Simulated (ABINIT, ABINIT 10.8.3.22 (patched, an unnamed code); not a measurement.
## BaLiF3 (Pm-3m): G0W0 on several meshes in ABINIT

How does the mesh move the gap of BaLiF3 (Pm-3m)?

Program: ABINIT 10.8.3.22 (patched build). Level of theory: LDA and many-body steps on it, plane waves. Results are calculated unless marked as measured.

## Step 1: The starting structure

The structure is cubic, space group Pm-3m (No. 221). Conventional cell: a = 3.989 Å, b = 3.989 Å, c = 3.989 Å, α = 90.00°, β = 90.00°, γ = 90.00°. Nearest to Ba lie 12 F at 2.82 Å. Nearest to Li lie 6 F at 1.99 Å. F has 2 Li at 1.99 Å and 4 Ba at 2.82 Å nearest. Farther neighbours and most contacts between anions are not listed.

Structure file:

```cif
data_structure
_symmetry_space_group_name_H-M 'P 1'
_symmetry_Int_Tables_number 1
_cell_length_a 3.9886
_cell_length_b 3.9886
_cell_length_c 3.9886
_cell_angle_alpha 90.000
_cell_angle_beta 90.000
_cell_angle_gamma 90.000
_cell_volume 63.45
loop_
_atom_site_label
_atom_site_type_symbol
_atom_site_fract_x
_atom_site_fract_y
_atom_site_fract_z
_atom_site_occupancy
Ba1 Ba 0.00000 0.00000 0.00000 1
Li2 Li 0.50000 0.50000 0.50000 1
F3 F 0.00000 0.50000 0.50000 1
F4 F 0.50000 0.50000 0.00000 1
F5 F 0.50000 0.00000 0.50000 1
```

The cell and positions are those that the Materials Project relaxed with its own functionals (PBE, PBE+U or r2SCAN), kept fixed. Spin-orbit coupling is left out unless a step names it.

## Step 2: Empty states on the mesh, 2×2×2 mesh, 132 bands

This step: ABINIT 10.8.3.22 (patched build); DFT, LDA, plane waves, norm-conserving pseudopotentials.

The sums over transitions need many empty states on a uniform mesh; this step solves for them.

Input file run.abi:

```
acell 3*1.0 Angstrom
rprim 
  3.988581640000 0.000000000000 0.000000000000
  0.000000000000 3.988581640000 0.000000000000
  0.000000000000 0.000000000000 3.988581640000
ntypat 3
znucl 56 3 9
natom 5
typat 1 2 3 3 3
xred 
  0.000000000000 0.000000000000 0.000000000000
  0.500000000000 0.500000000000 0.500000000000
  0.000000000000 0.500000000000 0.500000000000
  0.500000000000 0.500000000000 0.000000000000
  0.500000000000 0.000000000000 0.500000000000
pp_dirpath "pseudos"
pseudos "Ba.upf, Li.upf, F.upf"
ecut 36
ngkpt 2 2 2
nshiftk 1
shiftk 0 0 0
kptopt 1
chksymbreak 0
iscf -2
irdden 1
istwfk *1
nband 132
nbdbuf 12
tolwfr 1e-09
nstep 60
prtvol 0
indata_prefix "in"
outdata_prefix "out"
tmpdata_prefix "tmp"
```

Command:

```sh
$ abinit run.abi > log
```

Numbers of over 12 decimals in the logs are rounded to 6 here.

What it wrote:

```text
.Version 10.8.3.22 of ABINIT. v10.8.2 released Aug 2026.

 Symmetries : space group Pm -3 m (#221); Bravais cP (primitive cubic)
[... echo of the input left out ...]
== DATASET  1 ==================================================================
-   mpi_nproc: 1, omp_nthreads: -1 (-1 if OMP is not activated)

--- !DatasetInfo
iteration_state: {dtset: 1, }
dimensions: {natom: 5, nkpt: 4, mband: 132, nsppol: 1, nspinor: 1, nspden: 1, mpw: 4468, }
cutoff_energies: {ecut:  36.0, pawecutdg:  -1.0, }
[...]
2.80695    2.80695    2.80695    2.81625    2.81625    2.81625    2.87280    2.87280
   2.87280    2.92616    2.92616    2.92616    2.97024    2.97025    3.00937    3.00987
   3.02091    3.02134    3.02390    3.02416
 prteigrs : prtvol=0 or 1, do not print more k-points.

== END DATASET(S) ==============================================================
================================================================================

 -outvars: echo values of variables after computation  --------
            nband         132
             nkpt           4
          spgroup         221
 [... the other variables as echoed above ...]

 Calculation completed.
```

The job ended after 2 min (1 MPI rank of Arm Neoverse V1, shared host; peak memory 0.11 GiB).

Numbers from this step:

| Property | Result |
| --- | --- |
| gap | 6.550 eV |
| k of the valence top | 0, 0, 0 |
| k of the conduction bottom | 0, 0, 0 |
| least direct gap | 6.550 eV |
| k points computed | 4 |
| lowest point of the top converged band, above the valence top | 73.5954 eV |

On this mesh the gap is 6.550 eV.

The density comes from a self-consistent run that is not shown.

## Step 3: Screening, 2×2×2 mesh, 59 bands, screening to 114.3 eV

The RPA dielectric matrix is built and inverted for each q.

This step: RPA screening on LDA, plane waves, norm-conserving pseudopotentials.

Changes to run.abi since step 2:

```diff
@@ -23,10 +23,11 @@
 chksymbreak 0
-iscf -2
-irdden 1
 istwfk *1
-nband 132
-nbdbuf 12
-tolwfr 1e-09
-nstep 60
-prtvol 0
+occopt 1
+irdwfk 1
+optdriver 3
+nband 59
+ecuteps 4.2
+inclvkb 2
+awtr 1
+symchi 1
 indata_prefix "in"
```

Command:

```sh
$ abinit run.abi > log
```

What it wrote:

```text
.Version 10.8.3.22 of ABINIT. v10.8.2 released Aug 2026.

 Symmetries : space group Pm -3 m (#221); Bravais cP (primitive cubic)
[... echo of the input left out ...]
== DATASET  1 ==================================================================
-   mpi_nproc: 1, omp_nthreads: -1 (-1 if OMP is not activated)

--- !DatasetInfo
iteration_state: {dtset: 1, }
dimensions: {natom: 5, nkpt: 4, mband: 59, nsppol: 1, nspinor: 1, nspden: 1, mpw: 4468, }
cutoff_energies: {ecut:  36.0, pawecutdg:  -1.0, }
electrons: {nelect:   3.40000000E+01, charge:   0.00000000E+00, occopt:   1.00000000E+00, tsmear:   1.00000000E-02, }

 SCREENING: Calculation of the susceptibility and dielectric matrices

 Based on a program developped by R.W. Godby, V. Olevano, G. Onida, and L. Reining.
 Incorporated in ABINIT by V. Olevano, G.-M. Rignanese, and M. Torrent.
.Using double precision arithmetic ; gwpc =  8

[... cell and pseudopotentials left out ...]
--------------------------------------------------------------------------------

 ==== K-mesh for the wavefunctions ====
 Number of points in the irreducible wedge :     4
[... list of points left out ...]
 Together with 48 symmetry operations and time-reversal symmetry
 yields     8 points in the full Brillouin Zone.

 ==== Q-mesh for the screening function ====
 Number of points in the irreducible wedge :     4
[... list of points left out ...]
 Together with 48 symmetry operations and time-reversal symmetry
 yields     8 points in the full Brillouin Zone.

 setmesh: FFT mesh size selected  =    27x   27x   27
          total number of points  =        19683

 vcoul_init : cutoff-mode = AUXILIARY_FUNCTION
 q-points for optical limit:   1
     1)      0.000010    0.000020    0.000030

- screening: taking advantage of time-reversal symmetry
- Maximum band index for partially occupied states nbvw = 17
- Remaining bands to be divided among processors   nbcw = 42
- Number of bands treated by each node ~42

 Number of electrons calculated from density =   34.0000; Expected =   34.0000
 average of density, n =  0.079401
 r_s =    1.4433
 omega_plasma =   27.1812 [eV]

 calculating chi0 at frequencies [eV] :
  1    0.000000E+00    0.000000E+00
  2    0.000000E+00    2.718123E+01

--------------------------------------------------------------------------------
  q-point number  1        q = ( 0.000000, 0.000000, 0.000000) [r.l.u.]
--------------------------------------------------------------------------------
[... chi0 elements left out ...]
 For q-point:  0.000010 0.000020 0.000030
  dielectric constant =   2.6748
  dielectric constant without local fields =   2.8891

  Average fulfillment of the sum rule on Im[epsilon] for q-point    1 :     39.31  [%]
[... wings left out ...]
  q-point number  2        q = ( 0.500000, 0.000000, 0.000000) [r.l.u.]
--------------------------------------------------------------------------------
[... chi0 elements left out ...]
  Average fulfillment of the sum rule on Im[epsilon] for q-point    2 :     49.35  [%]

 [... 2 further q-points ...]
```

Wall time 23 s (1 MPI rank); peak memory 0.19 GiB.

Numbers from this step:

```
ε∞ with local fields, on this mesh, along the program's q direction : 2.675
the same without local fields                                       : 2.889
plasma frequency                                                    : 27.18 eV
plane waves in the screening matrix                                 : 179
```

Local fields lower ε∞ by 7 %. On a Γ-centred mesh this coarse the value itself is usually too large, while a short band sum pulls it down.

## Step 4: 2×2×2

The self-energy is evaluated for the states that the input lists, and the levels follow from it, in one-shot runs by the linearised quasiparticle equation.

This step: G0W0 on LDA, plane waves, norm-conserving pseudopotentials.

Changes to run.abi since step 3:

```diff
@@ -26,8 +26,15 @@
 irdwfk 1
-optdriver 3
+optdriver 4
 nband 59
+gwcalctyp 0
+ecutsigx 36
+symsigma 1
+nkptgw 1
+kptgw 
+  0.0000000000 0.0000000000 0.0000000000
+bdgw 
+  15 19
 ecuteps 4.2
-inclvkb 2
-awtr 1
-symchi 1
+irdscr 1
+ppmodel 1
 indata_prefix "in"
```

Command:

```sh
$ abinit run.abi > log
```

What it wrote:

```text
.Version 10.8.3.22 of ABINIT. v10.8.2 released Aug 2026.

 Symmetries : space group Pm -3 m (#221); Bravais cP (primitive cubic)
[... echo of the input left out ...]
== DATASET  1 ==================================================================
-   mpi_nproc: 1, omp_nthreads: -1 (-1 if OMP is not activated)

--- !DatasetInfo
iteration_state: {dtset: 1, }
dimensions: {natom: 5, nkpt: 4, mband: 59, nsppol: 1, nspinor: 1, nspden: 1, mpw: 4468, }
cutoff_energies: {ecut:  36.0, pawecutdg:  -1.0, }
electrons: {nelect:   3.40000000E+01, charge:   0.00000000E+00, occopt:   1.00000000E+00, tsmear:   1.00000000E-02, }

 SIGMA: Calculation of the GW corrections

 Based on a program developped by R.W. Godby, V. Olevano, G. Onida, and L. Reining.
 Incorporated in ABINIT by V. Olevano, G.-M. Rignanese, and M. Torrent.
.Using double precision arithmetic ; gwpc =  8

[... cell and pseudopotentials left out ...]
--------------------------------------------------------------------------------

 ==== K-mesh for the wavefunctions ====
 Number of points in the irreducible wedge :     4
[... list of points left out ...]
 Together with 48 symmetry operations and time-reversal symmetry
 yields     8 points in the full Brillouin Zone.

 ==== Q-mesh for screening function ====
 Number of points in the irreducible wedge :     4
[... list of points left out ...]
 Together with 48 symmetry operations and time-reversal symmetry
 yields     8 points in the full Brillouin Zone.

 vcoul_init : cutoff-mode = AUXILIARY_FUNCTION
 q-points for optical limit:   1
     1)      0.000010    0.000020    0.000030
 setmesh: FFT mesh size selected  =    45x   45x   45
          total number of points  =        91125

 Number of electrons calculated from density =   34.0000; Expected =   34.0000
 average of density, n =  0.079401
 r_s =    1.4433
 omega_plasma =   27.1812 [eV]

 === KS Band Gaps ===
  >>>> For spin  1
   Minimum direct gap =   6.5504 [eV], located at k-point      :   0.0000  0.0000  0.0000
   Fundamental gap    =   6.5504 [eV], Top of valence bands at :   0.0000  0.0000  0.0000
                                       Bottom of conduction at :   0.0000  0.0000  0.0000
 SIGMA fundamental parameters:
 PLASMON POLE MODEL  1
 number of plane-waves for SigmaX                 4385
 number of plane-waves for SigmaC and W            179
 number of plane-waves for wavefunctions          4385
 number of bands                                    59
 number of independent spin polarizations            1
 number of spinorial components                      1
 number of k-points in IBZ                           4
 number of q-points in IBZ                           4
 number of symmetry operations                      48
 number of k-points in BZ                            8
 number of q-points in BZ                            8
 number of frequencies for dSigma/dE                 9
 frequency step for dSigma/dE [eV]                0.25
 number of omega for Sigma on real axis              0
 max omega for Sigma on real axis  [eV]           0.00
 zcut for avoiding poles [eV]                     0.10

 EPSILON^-1 parameters (SCR file):
 dimension of the eps^-1 matrix on file            179
 dimension of the eps^-1 matrix used               179
 number of plane-waves for wavefunctions          4385
 number of bands                                    59
 number of q-points in IBZ                           4
 number of frequencies                               2
 number of real frequencies                          1
 number of imag frequencies                          1

 matrix elements of self-energy operator (all in [eV])

 Perturbative Calculation

--- !SelfEnergy_ee
iteration_state: {dtset: 1, }
kpoint     : [   0.000,    0.000,    0.000, ]
spin       : 1
KS_gap     :    6.550
QP_gap     :    9.999
Delta_QP_KS:    3.448
data: !SigmaeeData |
     Band     E0 <VxcDFT>   SigX SigC(E0)      Z dSigC/dE  Sig(E)    E-E0       E
       15   1.789 -22.500 -29.824   5.468   0.805  -0.242 -23.995  -1.495   0.295
       16   1.789 -22.500 -29.824   5.468   0.805  -0.242 -23.995  -1.495   0.295
       17   1.789 -22.500 -29.824   5.468   0.805  -0.242 -23.995  -1.495   0.295
       18   8.340 -10.222  -4.967  -3.034   0.879  -0.137  -8.269   1.954  10.293
       19   8.340 -10.222  -4.967  -3.034   0.879  -0.137  -8.269   1.954  10.293

== END DATASET(S) ==============================================================
================================================================================

 -outvars: echo values of variables after computation  --------
           etotal      0.0000000000E+00
            nband          59
             nkpt           4
          spgroup         221
 [... the other variables as echoed above ...]

 Calculation completed.
```

It took 6.6 s on 1 MPI rank; peak memory 0.22 GiB.

This step gave:

- G0W0 gap on the points computed: 9.998 eV
- starting gap on the mesh: 6.550 eV
- k of the valence top: 0, 0, 0
- k of the conduction bottom: 0, 0, 0
- Z at the valence top: 0.805
- Z at the conduction bottom: 0.879
- least direct G0W0 gap on the computed points: 9.998 eV

The gap on the mesh goes from 6.55 eV to 10.00 eV, a correction of +3.45 eV.

## Step 5: Empty states on the mesh, 4×4×4 mesh, 63 bands

This step: DFT, LDA, plane waves, norm-conserving pseudopotentials.

Changes to run.abi since step 4:

```diff
@@ -18,3 +18,3 @@
 ecut 36
-ngkpt 2 2 2
+ngkpt 4 4 4
 nshiftk 1
@@ -23,18 +23,10 @@
 chksymbreak 0
+iscf -2
+irdden 1
 istwfk *1
-occopt 1
-irdwfk 1
-optdriver 4
-nband 59
-gwcalctyp 0
-ecutsigx 36
-symsigma 1
-nkptgw 1
-kptgw 
-  0.0000000000 0.0000000000 0.0000000000
-bdgw 
-  15 19
-ecuteps 4.2
-irdscr 1
-ppmodel 1
+nband 63
+nbdbuf 4
+tolwfr 1e-09
+nstep 60
+prtvol 0
 indata_prefix "in"
```

Command:

```sh
$ abinit run.abi > log
```

What it wrote:

```text
.Version 10.8.3.22 of ABINIT. v10.8.2 released Aug 2026.

 Symmetries : space group Pm -3 m (#221); Bravais cP (primitive cubic)
[... echo of the input left out ...]
== DATASET  1 ==================================================================
-   mpi_nproc: 1, omp_nthreads: -1 (-1 if OMP is not activated)

--- !DatasetInfo
iteration_state: {dtset: 1, }
dimensions: {natom: 5, nkpt: 10, mband: 63, nsppol: 1, nspinor: 1, nspden: 1, mpw: 4468, }
cutoff_energies: {ecut:  36.0, pawecutdg:  -1.0, }
[...]
1.09032    1.09032    1.21110    1.21110    1.30526    1.34520    1.34520    1.34520
   1.36537    1.36537    1.41185    1.41185    1.41185    1.53191    1.53191    1.53191
   1.56028    1.56097    1.56097    1.56097    1.61016    1.63527    1.67911
 prteigrs : prtvol=0 or 1, do not print more k-points.

== END DATASET(S) ==============================================================
================================================================================

 -outvars: echo values of variables after computation  --------
            nband          63
             nkpt          10
          spgroup         221
 [... the other variables as echoed above ...]

 Calculation completed.
```

Run time: 1.7 min. Hardware: 1 MPI rank; peak memory 0.1 GiB.

Numbers from this step:

| Item | Value |
| --- | --- |
| gap | 6.550 eV |
| k of the valence top | 0, 0, 0 |
| k of the conduction bottom | 0, 0, 0 |
| least direct gap | 6.550 eV |
| k points computed | 10 |
| lowest point of the top converged band, above the valence top | 39.93 eV |

On this mesh the gap is 6.550 eV.

## Step 6: Screening, 4×4×4 mesh, 59 bands, screening to 114.3 eV

This step: RPA screening on LDA, plane waves, norm-conserving pseudopotentials.

Changes to run.abi since step 5:

```diff
@@ -23,10 +23,11 @@
 chksymbreak 0
-iscf -2
-irdden 1
 istwfk *1
-nband 63
-nbdbuf 4
-tolwfr 1e-09
-nstep 60
-prtvol 0
+occopt 1
+irdwfk 1
+optdriver 3
+nband 59
+ecuteps 4.2
+inclvkb 2
+awtr 1
+symchi 1
 indata_prefix "in"
```

Command:

```sh
$ abinit run.abi > log
```

What it wrote:

```text
.Version 10.8.3.22 of ABINIT. v10.8.2 released Aug 2026.

 Symmetries : space group Pm -3 m (#221); Bravais cP (primitive cubic)
[... echo of the input left out ...]
== DATASET  1 ==================================================================
-   mpi_nproc: 1, omp_nthreads: -1 (-1 if OMP is not activated)

--- !DatasetInfo
iteration_state: {dtset: 1, }
dimensions: {natom: 5, nkpt: 10, mband: 59, nsppol: 1, nspinor: 1, nspden: 1, mpw: 4468, }
cutoff_energies: {ecut:  36.0, pawecutdg:  -1.0, }
electrons: {nelect:   3.40000000E+01, charge:   0.00000000E+00, occopt:   1.00000000E+00, tsmear:   1.00000000E-02, }

 SCREENING: Calculation of the susceptibility and dielectric matrices

 Based on a program developped by R.W. Godby, V. Olevano, G. Onida, and L. Reining.
 Incorporated in ABINIT by V. Olevano, G.-M. Rignanese, and M. Torrent.
.Using double precision arithmetic ; gwpc =  8

[... cell and pseudopotentials left out ...]
--------------------------------------------------------------------------------

 ==== K-mesh for the wavefunctions ====
 Number of points in the irreducible wedge :    10
[... list of points left out ...]
 Together with 48 symmetry operations and time-reversal symmetry
 yields    64 points in the full Brillouin Zone.

 ==== Q-mesh for the screening function ====
 Number of points in the irreducible wedge :    10
[... list of points left out ...]
 Together with 48 symmetry operations and time-reversal symmetry
 yields    64 points in the full Brillouin Zone.

 setmesh: FFT mesh size selected  =    27x   27x   27
          total number of points  =        19683

 vcoul_init : cutoff-mode = AUXILIARY_FUNCTION
 q-points for optical limit:   1
     1)      0.000010    0.000020    0.000030

- screening: taking advantage of time-reversal symmetry
- Maximum band index for partially occupied states nbvw = 17
- Remaining bands to be divided among processors   nbcw = 42
- Number of bands treated by each node ~42

 Number of electrons calculated from density =   34.0000; Expected =   34.0000
 average of density, n =  0.079401
 r_s =    1.4433
 omega_plasma =   27.1812 [eV]

 calculating chi0 at frequencies [eV] :
  1    0.000000E+00    0.000000E+00
  2    0.000000E+00    2.718123E+01

--------------------------------------------------------------------------------
  q-point number  1        q = ( 0.000000, 0.000000, 0.000000) [r.l.u.]
--------------------------------------------------------------------------------
[... chi0 elements left out ...]
 For q-point:  0.000010 0.000020 0.000030
  dielectric constant =   2.5419
  dielectric constant without local fields =   2.7516

  Average fulfillment of the sum rule on Im[epsilon] for q-point    1 :     39.22  [%]
[... wings left out ...]
  q-point number  2        q = ( 0.250000, 0.000000, 0.000000) [r.l.u.]
--------------------------------------------------------------------------------
[... chi0 elements left out ...]
  Average fulfillment of the sum rule on Im[epsilon] for q-point    2 :     55.63  [%]

 [... 8 further q-points ...]
```

Run time: 1.9 min. Hardware: 1 MPI rank; peak memory 0.36 GiB.

Numbers from this step:

```yaml
eps_infinity_with_local_fields_on_this_mesh_along_the_program_s_q_direction: 2.542
the_same_without_local_fields: 2.752
plasma_frequency: 27.18 eV
plane_waves_in_the_screening_matrix: 179
```

(Continued in part 2 of 2.)

[Paths, hosts, dates, memory and timing lines, banners, echoed tables and standing remarks are left out of the program output.]

[Logs are printed without paths, hosts, clocks, repeated set-up lines and the standing remarks that a program may print on its own settings, such as how far it seeks lower states.]

[Runs of the session that timed out or met a known fault of the program may be left out.]

[Hosts, paths, dates, database ids (printed as entryN), source tags and the programs' standing remarks are cut or masked in the printed files.]

[G0W0 gaps are taken among the corrected bands and points alone; a level outside them can change the order at an edge.]

[Where the unnamed code stands beside ABINIT at settings called matched, ABINIT's density can come from a denser mesh and the files from another edition; pairs whose starting gaps differed by over 0.03 eV were left out, so agreement reads better than it is.]
